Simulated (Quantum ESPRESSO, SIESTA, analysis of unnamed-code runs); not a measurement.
**Cu_i (4-fold void) in Cu2O (Pn-3m): how far do the levels depend on the k-points? (SIESTA)**

Question: at which Fermi levels does Cu_i (4-fold void) in Cu2O (Pn-3m) change its charge, and how much of the answer depends on the k-points? The model is a cell of 72 host atoms with 1 Cu put in.

Method: SIESTA numerical-orbital DFT, PBEsol, DZP basis, PseudoDojo 0.4.1 potentials converted to PSML; charged supercells in a uniform background, point-charge correction with alignment at far sites, in SIESTA 5.4.2.

**What experiment says.**

For Cu2O, cuprite (literature value for bulk), “Importance of surface oxygen vacancies for ultrafast hot carrier relaxation and transport in Cu2O” (2021, arxiv:2103.03167) quotes earlier work: band gap (direct band gap, experimental column) 2.17 eV.

In doubt: a PseudoDojo file used here is known to give poor structures and forces, which bears on pressures, cells, forces and phonons.

## (1) The starting structure

The cell holds 73 atoms: 49 Cu and 24 O. Its edges and angles: a = 9.489 Å, b = 12.003 Å, c = 8.487 Å, α = 90.0°, β = 90.0°, γ = 108.4°. It derives from Cu2O (space group Pn-3m). Nearest the centre at fractional (0.521, 0.146, 0.344): Cu73 at 0.00 Å, O17 at 1.88 Å, Cu5 at 1.88 Å, O33 at 1.88 Å, Cu9 at 1.88 Å, Cu11 at 2.15 Å, Cu12 at 2.15 Å, Cu44 at 2.40 Å.

Structure file:

```xyz
73
Lattice="8.4873 4.2436 0.0000 -8.4873 8.4873 0.0000 0.0000 0.0000 8.4873" Properties=species:S:1:pos:R:3 pbc="T T T"
Cu    1.0609    1.0609    1.0609
Cu    1.0609    5.3045    1.0609
Cu    5.3045    5.3045    1.0609
Cu   -1.0609    3.1827    1.0609
Cu    3.1827    3.1827    1.0609
Cu    3.1827    7.4264    1.0609
Cu   -1.0609    1.0609    3.1827
Cu   -1.0609    5.3045    3.1827
Cu    3.1827    5.3045    3.1827
Cu   -3.1827    3.1827    3.1827
Cu    1.0609    3.1827    3.1827
Cu    5.3045    3.1827    3.1827
O     0.0000    0.0000    0.0000
O     0.0000    4.2436    0.0000
O     4.2436    4.2436    0.0000
O    -2.1218    2.1218    2.1218
O     2.1218    2.1218    2.1218
O     2.1218    6.3655    2.1218
Cu    1.0609    1.0609    5.3045
Cu    1.0609    5.3045    5.3045
Cu    5.3045    5.3045    5.3045
Cu   -1.0609    3.1827    5.3045
Cu    3.1827    3.1827    5.3045
Cu    3.1827    7.4264    5.3045
Cu   -1.0609    1.0609    7.4264
Cu   -1.0609    5.3045    7.4264
Cu    3.1827    5.3045    7.4264
Cu   -3.1827    3.1827    7.4264
Cu    1.0609    3.1827    7.4264
Cu    5.3045    3.1827    7.4264
O     0.0000    0.0000    4.2436
O     0.0000    4.2436    4.2436
O     4.2436    4.2436    4.2436
O    -2.1218    2.1218    6.3655
O     2.1218    2.1218    6.3655
O     2.1218    6.3655    6.3655
Cu   -3.1827    5.3045    1.0609
Cu   -3.1827    9.5482    1.0609
Cu    1.0609    9.5482    1.0609
Cu   -5.3045    7.4264    1.0609
Cu   -1.0609    7.4264    1.0609
Cu   -1.0609   11.6700    1.0609
Cu   -5.3045    5.3045    3.1827
Cu   -5.3045    9.5482    3.1827
Cu   -1.0609    9.5482    3.1827
Cu   -7.4264    7.4264    3.1827
Cu   -3.1827    7.4264    3.1827
Cu    1.0609    7.4264    3.1827
O    -4.2436    4.2436    0.0000
O    -4.2436    8.4873    0.0000
O     0.0000    8.4873    0.0000
O    -6.3655    6.3655    2.1218
O    -2.1218    6.3655    2.1218
O    -2.1218   10.6091    2.1218
Cu   -3.1827    5.3045    5.3045
Cu   -3.1827    9.5482    5.3045
Cu    1.0609    9.5482    5.3045
Cu   -5.3045    7.4264    5.3045
Cu   -1.0609    7.4264    5.3045
Cu   -1.0609   11.6700    5.3045
Cu   -5.3045    5.3045    7.4264
Cu   -5.3045    9.5482    7.4264
Cu   -1.0609    9.5482    7.4264
Cu   -7.4264    7.4264    7.4264
Cu   -3.1827    7.4264    7.4264
Cu    1.0609    7.4264    7.4264
O    -4.2436    4.2436    4.2436
O    -4.2436    8.4873    4.2436
O     0.0000    8.4873    4.2436
O    -6.3655    6.3655    6.3655
O    -2.1218    6.3655    6.3655
O    -2.1218   10.6091    6.3655
Cu    3.1827    3.4480    2.9175
```

The host's dielectric constants go in as inputs: 10.93 for the electrons alone, 12.03 with the ions, from a response run on this crystal (DFPT, PBEsol, Quantum ESPRESSO) at that run's own cell.

The cell's shortest repeat is 8.5 Å.

The primitive cell was relaxed at this level beforehand, to 76.42 Å³.

The defect-free supercell was relaxed beforehand, from displaced atoms: they ended at most 0.03 Å from the sites they started about, so the symmetric structure holds.

## (2) Band edges

Levels are counted from the valence top, which comes from the unit cell, dense mesh; the energy of the host comes from the defect-free supercell at the defects' own k-points, so that the host's part of the sampling error cancels.

host.fdf

```
SystemName                      Cu2O
SystemLabel                     host
NumberOfSpecies                 2
NumberOfAtoms                   6
%block ChemicalSpeciesLabel
  1   29 Cu
  2    8 O
%endblock ChemicalSpeciesLabel
LatticeConstant                 1.0 Ang
%block LatticeVectors
     4.243638000     0.000000000     0.000000000
     0.000000000     4.243638000     0.000000000
     0.000000000     0.000000000     4.243638000
%endblock LatticeVectors
AtomicCoordinatesFormat         Fractional
%block AtomicCoordinatesAndAtomicSpecies
     0.250000118     0.250000118     0.250000118  1
     0.749999882     0.749999882     0.250000118  1
     0.749999882     0.250000118     0.749999882  1
     0.250000118     0.749999882     0.749999882  1
     0.000000000     0.000000000     0.000000000  2
     0.500000000     0.500000000     0.500000000  2
%endblock AtomicCoordinatesAndAtomicSpecies
%block kgrid.MonkhorstPack
    8   0   0  0.00
    0   8   0  0.00
    0   0   8  0.00
%endblock kgrid.MonkhorstPack
XC.Functional                   GGA
XC.Authors                      PBEsol
PAO.BasisSize                   DZP
PAO.EnergyShift                 0.005 Ry
Mesh.Cutoff                     300 Ry
OccupationFunction              FD
ElectronicTemperature           0.01 eV
MaxSCFIterations                150
SCF.MustConverge                true
SCF.Mixer.Method                Pulay
SCF.Mixer.Weight                0.2
SCF.Mixer.History               10
SCF.DM.Tolerance                1.0e-4
SCF.H.Tolerance                 1.0e-3 eV
WriteForces                     true
Charge.Mulliken                 end
```

Command:

```sh
$ OMP_NUM_THREADS=1 siesta host.fdf > host.out
```

The program printed:

```text
Version         : 5.4.2

                           ***********************
                           *  WELCOME TO SIESTA  *
                           ***********************

[...]
reinit: Reading from file host.fdf

reinit: -----------------------------------------------------------------------
reinit: System Name: Cu2O
reinit: -----------------------------------------------------------------------
reinit: System Label: host
reinit: -----------------------------------------------------------------------

initatom: Reading input for the pseudopotentials and atomic orbitals ----------
Species number:   1 Atomic number:   29 Label: Cu
Species number:   2 Atomic number:    8 Label: O

[... pseudopotential checks and orbital generation ...]

prinput: Basis input

PAO.BasisType split

%block ChemicalSpeciesLabel
    1   29 Cu                      # Species index, atomic number, species label
    2    8 O                       # Species index, atomic number, species label
%endblock ChemicalSpeciesLabel

%block PAO.Basis                 # Define Basis set
# WARNING: This information might be incomplete!
[...]
siesta: Final energy (eV):
siesta:  Band Struct. =   -3054.824283
siesta:       Kinetic =   10074.890907
siesta:       Hartree =    7539.437811
siesta:         Exch. =   -2583.104846
siesta:         Corr. =    -153.734936
siesta:   Exch.-corr. =   -2736.839782
siesta:  Ion-electron =  -25348.127574
siesta:       Ion-ion =  -11042.057831
siesta:         Total =  -21512.696468
siesta:         Fermi =      -2.602012
[...]
siesta: Stress tensor (static) (eV/Ang**3):
siesta:     0.000159    0.000000   -0.000000
siesta:    -0.000000    0.000159    0.000000
siesta:    -0.000000   -0.000000    0.000159
[...]
siesta: Cell volume =         76.421400 Ang**3
[...]
siesta: Pressure (static):
siesta:                Solid            Molecule  Units
siesta:          -0.00000173         -0.00000174  Ry/Bohr**3
siesta:          -0.00015858         -0.00016012  eV/Ang**3
siesta:          -0.25408025         -0.25653874  kBar
[...]
mulliken: Qtot =       88.000

Mulliken Atomic Populations:
Atom #   charge [q] valence [e]  Species
     1     0.442812   18.557188  Cu
     2     0.442812   18.557188  Cu
     3     0.442812   18.557188  Cu
     4     0.442812   18.557188  Cu
     5    -0.885622    6.885622  O
     6    -0.885625    6.885625  O
 Total    -0.000000

Job completed
```

The job ended after 38 s (1 MPI rank of Arm Neoverse V2, shared host; peak memory 0.23 GiB).

The gap at this level is 0.46 eV.

Test of the sampling: at one point at (¼, ¼, ¼) the host's energy lies 4 meV an atom below its value on the primitive cell's dense mesh, close enough for the relaxations.

(Continued in part 2 of 3.)

[Logs are printed without paths, hosts, clocks, repeated set-up lines and the standing remarks that a program may print on its own settings, such as how far it seeks lower states.]

[Hosts, paths, dates, database ids (printed as entryN), source tags and the programs' standing remarks are cut or masked in the printed files.]

[For some hosts the program warned that the k-mesh of the response run may be too coarse for force constants and the static dielectric constant; such warnings are not shown here.]

[Charge tables in the logs are Mulliken or Hirshfeld populations, whose sizes and signs can differ; where basis functions stand at a vacancy, SIESTA counts their charge against the missing atom's valence.]

[In relaxation paths of CP2K, step 0 can be the structure after the first move, since the trajectory file begins there, and the last row can be the final structure solved once more.]

[This study's Quantum ESPRESSO runs used version 7.5.]
